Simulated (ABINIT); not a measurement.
# Quasiparticle gap of MgH2O2 (C2) in ABINIT

How does a plane-wave GW calculation on MgH2O2 (C2) run from the first input to the gap?

Method: LDA and many-body steps on it, plane waves, in ABINIT 10.8.3.

**1. The starting structure**

The structure is monoclinic, space group C2 (No. 5). Conventional cell: a = 5.515 Å, b = 3.170 Å, c = 4.890 Å, α = 90.00°, β = 94.95°, γ = 90.00°. Mg has 6 O at 2.10 to 2.13 Å nearest. H has 1 O at 0.97 Å nearest. O has 1 H at 0.97 Å and 3 Mg at 2.10 to 2.13 Å nearest. Farther neighbours and most contacts between anions are not listed.

The cell and positions are those that the Materials Project relaxed with its own functionals (PBE, PBE+U or r2SCAN), kept fixed.

**2. Ground state**

This step: ABINIT 10.8.3; DFT, LDA, plane waves, norm-conserving pseudopotentials.

The ground-state density comes first.

File run.abi:

```
acell 3*1.0 Angstrom
rprim 
  2.757685000000 -1.585117000000 0.000000000000
  2.757685000000 1.585117000000 0.000000000000
  -0.421957000000 0.000000000000 4.872083000000
ntypat 3
znucl 12 1 8
natom 5
typat 1 2 2 3 3
xred 
  0.969525000000 0.030475000000 -0.000000000000
  0.192992000000 0.412424000000 0.592471000000
  0.587576000000 0.807008000000 0.407529000000
  0.283862000000 0.341340000000 0.784642000000
  0.658660000000 0.716138000000 0.215358000000
pp_dirpath "pseudos"
pseudos "Mg.upf, H.upf, O.upf"
ecut 38
ngkpt 8 8 4
nshiftk 1
shiftk 0 0 0
kptopt 1
chksymbreak 0
nband 18
occopt 1
tolvrs 1e-10
nstep 60
prtwf 0
optforces 0
optstress 0
indata_prefix "in"
outdata_prefix "out"
tmpdata_prefix "tmp"
```

On the command line:

```
> OMP_NUM_THREADS=1 mpirun -n 8 abinit run.abi > log
```

Numbers of over 12 decimals in the logs are rounded to 6 here.

The log of the run:

```text
.Version 10.8.3 of ABINIT. v10.8.2 released Aug 2026.

 Symmetries : space group C2 (#  5); Bravais mC (1-face-center monocl.)
================================================================================
 Values of the parameters that define the memory need of the present run
     intxc =       0    ionmov =       0      iscf =       7    lmnmax =       5
     lnmax =       5     mgfft =      54  mpssoang =       3    mqgrid =    3001
     natom =       5  nloc_mem =       1    nspden =       1   nspinor =       1
    nsppol =       1      nsym =       2    n1xccc =    2501    ntypat =       3
    occopt =       1   xclevel =       1
-    mband =          18        mffmem =           1         mkmem =          10
       mpw =        3240          nfft =       69984          nkpt =          78
================================================================================
  Rough estimation (10% accuracy) of disk space for files :
================================================================================

--------------------------------------------------------------------------------
------------- Echo of variables that govern the present computation ------------
--------------------------------------------------------------------------------
 -outvars: echo values of preprocessed input variables --------
            acell      1.8897261259E+00  1.8897261259E+00  1.8897261259E+00 Bohr

      chksymbreak           0
             ecut      3.80000000E+01 Hartree
-          fftalg         312

              ixc       -1012
              kpt      0.00000000E+00  0.00000000E+00  0.00000000E+00
                       1.25000000E-01  0.00000000E+00  0.00000000E+00
                       2.50000000E-01  0.00000000E+00  0.00000000E+00
                       3.75000000E-01  0.00000000E+00  0.00000000E+00
                       5.00000000E-01  0.00000000E+00  0.00000000E+00
                       1.25000000E-01  1.25000000E-01  0.00000000E+00
                       2.50000000E-01  1.25000000E-01  0.00000000E+00
                       3.75000000E-01  1.25000000E-01  0.00000000E+00
                       5.00000000E-01  1.25000000E-01  0.00000000E+00
   [... 39 further rows ...]
                      -3.75000000E-01  5.00000000E-01  2.50000000E-01
                      -2.50000000E-01  5.00000000E-01  2.50000000E-01
                       outvar_i_n : Printing only first  50 k-points.
         kptrlatt        8    0    0      0    8    0      0    0    4
          kptrlen      3.69654702E+01
P           mkmem          10
            natom           5
            nband          18
            ngfft          36      36      54
             nkpt          78
            nstep          60
             nsym           2
           ntypat           3
              occ      2.000000  2.000000  2.000000  2.000000  2.000000  2.000000
                       2.000000  2.000000  2.000000  2.000000  2.000000  2.000000
                       0.000000  0.000000  0.000000  0.000000  0.000000  0.000000
        optforces           0
        optstress           0
            prtwf           0
            rprim      2.7576850000E+00 -1.5851170000E+00  0.0000000000E+00
[...]
spgroup           5

           tolvrs      1.00000000E-10

             xred      9.6952500000E-01  3.0475000000E-02  0.0000000000E+00
[...]
znucl       12.00000    1.00000    8.00000

================================================================================

 chkinp: Checking input parameters for consistency.

================================================================================
== DATASET  1 ==================================================================
-   mpi_nproc: 8, omp_nthreads: 1 (-1 if OMP is not activated)

--- !DatasetInfo
iteration_state: {dtset: 1, }
dimensions: {natom: 5, nkpt: 78, mband: 18, nsppol: 1, nspinor: 1, nspden: 1, mpw: 3240, }
cutoff_energies: {ecut:  38.0, pawecutdg:  -1.0, }
electrons: {nelect:   2.40000000E+01, charge:   0.00000000E+00, occopt:   1.00000000E+00, tsmear:   1.00000000E-02, }

 Real(R)+Recip(G) space primitive vectors, cartesian coordinates (Bohr,Bohr^-1):
 R(1)=  5.2112694 -2.9954370  0.0000000  G(1)=  0.0959459 -0.1669206  0.0083096
 R(2)=  5.2112694  2.9954370  0.0000000  G(2)=  0.0959459  0.1669206  0.0083096
 R(3)= -0.7973832  0.0000000  9.2069025  G(3)=  0.0000000  0.0000000  0.1086142
 Unit cell volume ucvol=  2.8744003E+02 bohr^3
 Angles (23,13,12)=  9.42901162E+01  9.42901162E+01  5.97805679E+01 degrees

 getcut: wavevector=  0.0000  0.0000  0.0000  ngfft=  36  36  54
         ecut(hartree)=     38.000   => boxcut(ratio)=   2.10617

--- Pseudopotential description ------------------------------------------------
- Mg Generated using ONCVPSP code by D. R. Hamann
- 12.00000  10.00000  180309                  znucl, zion, pspdat
12 -1012 1 -1 1510                            pspcod,pspxc,lmax,lloc,mmax
     nproj     2     2     0
  pspatm : epsatm=    9.23542517
         --- l  ekb(1:nproj) -->
[...]
pspatm: atomic psp has been read  and splines computed

- H Generated using ONCVPSP code by D. R. Hamann
-  1.00000   1.00000  180309                  znucl, zion, pspdat
12 -1012 1 -1 1180                            pspcod,pspxc,lmax,lloc,mmax
     nproj     2     1     0
  pspatm : epsatm=    0.35439867
         --- l  ekb(1:nproj) -->
[...]
1   -0.275071
 pspatm: atomic psp has been read  and splines computed

- O Generated using ONCVPSP code by D. R. Hamann
-  8.00000   6.00000  201201                  znucl, zion, pspdat
12 -1012 2 -1 926                             pspcod,pspxc,lmax,lloc,mmax
     nproj     2     2     1
  pspatm : epsatm=    6.27558587
         --- l  ekb(1:nproj) -->
[...]
2   -1.033686
 pspatm: atomic psp has been read  and splines computed

   5.39889462E+02                                ecore*ucvol(ha*bohr**3)
--------------------------------------------------------------------------------

_setup2: Arith. and geom. avg. npw (full set) are    3215.770    3215.760

================================================================================

--- !BeginCycle
iteration_state: {dtset: 1, }
solver: {iscf: 7, nstep: 60, nline: 4, wfoptalg: 0, }
tolerances: {tolvrs: 1.00E-10, }

     iter   Etot(hartree)      deltaE(h)  residm     vres2
 ETOT  1  -93.355420311787    -9.336E+01 1.045E-01 9.667E+02
 ETOT  2  -93.365271345513    -9.851E-03 1.455E-02 7.474E+02
 ETOT  3  -93.604781546904    -2.395E-01 7.294E-03 2.539E+01
 ETOT  4  -93.608577277238    -3.796E-03 1.623E-03 6.045E-01
 ETOT  5  -93.608726657197    -1.494E-04 8.025E-04 3.948E-02
 ETOT  6  -93.608730038487    -3.381E-06 4.376E-04 3.090E-04
 ETOT  7  -93.608730094516    -5.603E-08 1.151E-03 5.864E-05
 ETOT  8  -93.608730099838    -5.322E-09 4.816E-04 3.817E-07
 ETOT  9  -93.608730099914    -7.597E-11 8.326E-04 9.605E-08
 ETOT 10  -93.608730099933    -1.916E-11 2.509E-04 7.466E-10
 ETOT 11  -93.608730099934    -1.165E-12 3.230E-04 1.006E-11

 At SCF step   11       vres2   =  1.01E-11 < tolvrs=  1.00E-10 =>converged.

--- !ResultsGS
iteration_state: {dtset: 1, }
comment   : Summary of ground state results
lattice_vectors:
- [  5.2112694,  -2.9954370,   0.0000000, ]
- [  5.2112694,   2.9954370,   0.0000000, ]
- [ -0.7973832,   0.0000000,   9.2069025, ]
lattice_lengths: [   6.01082,    6.01082,    9.24137, ]
lattice_angles: [ 94.290,  94.290,  59.781, ] # degrees, (23, 13, 12)
lattice_volume:   2.8744003E+02
convergence: {deltae: -1.165E-12, res2:  1.006E-11, residm:  3.230E-04, diffor:  0.000E+00, }
etotal    :  -9.36087301E+01
entropy   :   0.00000000E+00
fermie    :   1.02615148E-02
cartesian_stress_tensor: null
pressure_GPa: null
xred      :
- [  9.6953E-01,   3.0475E-02,   0.0000E+00, Mg]
- [  1.9299E-01,   4.1242E-01,   5.9247E-01,  H]
- [  5.8758E-01,   8.0701E-01,   4.0753E-01,  H]
- [  2.8386E-01,   3.4134E-01,   7.8464E-01,  O]
- [  6.5866E-01,   7.1614E-01,   2.1536E-01,  O]
cartesian_forces: null
force_length_stats: {min: null, max: null, mean: null, }

 Integrated electronic density in atomic spheres:
 ------------------------------------------------
 Atom  Sphere_radius  Integrated_density
[...]
================================================================================

 ----iterations are completed or convergence reached----

 Mean square residual over all n,k,spin=   29.432E-08; max=  32.301E-05
 reduced coordinates (array xred) for    5 atoms
       0.969525000000      0.030475000000      0.000000000000
       0.192992000000      0.412424000000      0.592471000000
       0.587576000000      0.807008000000      0.407529000000
       0.283862000000      0.341340000000      0.784642000000
       0.658660000000      0.716138000000      0.215358000000
 rms dE/dt=  0.0000E+00; max dE/dt=  0.0000E+00; dE/dt below (all hartree)
    1       0.000000000000      0.000000000000      0.000000000000
    2       0.000000000000      0.000000000000      0.000000000000
    3       0.000000000000      0.000000000000      0.000000000000
    4       0.000000000000      0.000000000000      0.000000000000
    5       0.000000000000      0.000000000000      0.000000000000

 cartesian coordinates (angstrom) at end:
    1      2.757685    -1.488504     0.000000
    2      1.419549     0.347825     2.886568
    3      3.673864     0.347825     1.985515
    4      1.393025     0.091109     3.822841
    5      3.700388     0.091109     1.049242
 length scales=  1.889726125908  1.889726125908  1.889726125908 bohr
              =  1.000000000000  1.000000000000  1.000000000000 angstroms
 prteigrs : about to open file out_EIG
 Fermi (or HOMO) energy (hartree) =   0.01026   Average Vxc (hartree)=  -0.37386
 Eigenvalues (hartree) for nkpt=  78  k points:
 kpt#   1, nband= 18, wtk=  0.00391, kpt=  0.0000  0.0000  0.0000 (reduced coord)
  -2.60262   -1.40620   -1.40500   -1.40483   -0.64061   -0.59938   -0.23301   -0.10892
  -0.00945   -0.00843    0.00897    0.01026    0.15607    0.32023    0.43774    0.54793
   0.59119    0.61093
 prteigrs : prtvol=0 or 1, do not print more k-points.

--- !EnergyTerms
iteration_state     : {dtset: 1, }
comment             : Components of total free energy in Hartree
kinetic             :  5.73297383459000E+01
hartree             :  3.46645737050637E+01
xc                  : -1.67183683977072E+01
Ewald energy        : -4.75018788700438E+01
psp_core            :  1.87826814901536E+00
local_psp           : -9.94017046885576E+01
non_local_psp       : -2.38593583436049E+01
total_energy        : -9.36087300999345E+01
total_energy_eV     : -2.54722331074511E+03
band_energy         : -1.70452016527954E+01

== END DATASET(S) ==============================================================
================================================================================

 -outvars: echo values of variables after computation  --------
           etotal     -9.3608730100E+01
            nband          18
             nkpt          78
          spgroup           5
 [... the other variables as echoed above ...]

 Calculation completed.
```

Wall time 23 s (8 MPI ranks of Arm Neoverse V1, shared host); peak memory 0.62 GiB.

This step gave:

| Quantity | Value |
| --- | --- |
| total energy | -2547.2233 eV |
| gap | 3.968 eV |
| k of the valence top | 0, 0, 0 |
| k of the conduction bottom | 0, 0, 0 |
| least direct gap | 3.968 eV |

The gap is direct, at Γ.

[end of part 1 of 3]

[Paths, hosts, dates, memory and timing lines, banners, echoed tables and standing remarks are left out of the program output.]

[Logs are printed without paths, hosts, clocks, repeated set-up lines and the standing remarks that a program may print on its own settings, such as how far it seeks lower states.]

[Runs of the session that timed out or met a known fault of the program may be left out.]

[Hosts, paths, dates, database ids (printed as entryN), source tags and the programs' standing remarks are cut or masked in the printed files.]

[G0W0 gaps are taken among the corrected bands and points alone; a level outside them can change the order at an edge.]

[Where the unnamed code stands beside ABINIT at settings called matched, ABINIT's density can come from a denser mesh and the files from another edition; pairs whose starting gaps differed by over 0.03 eV were left out, so agreement reads better than it is.]
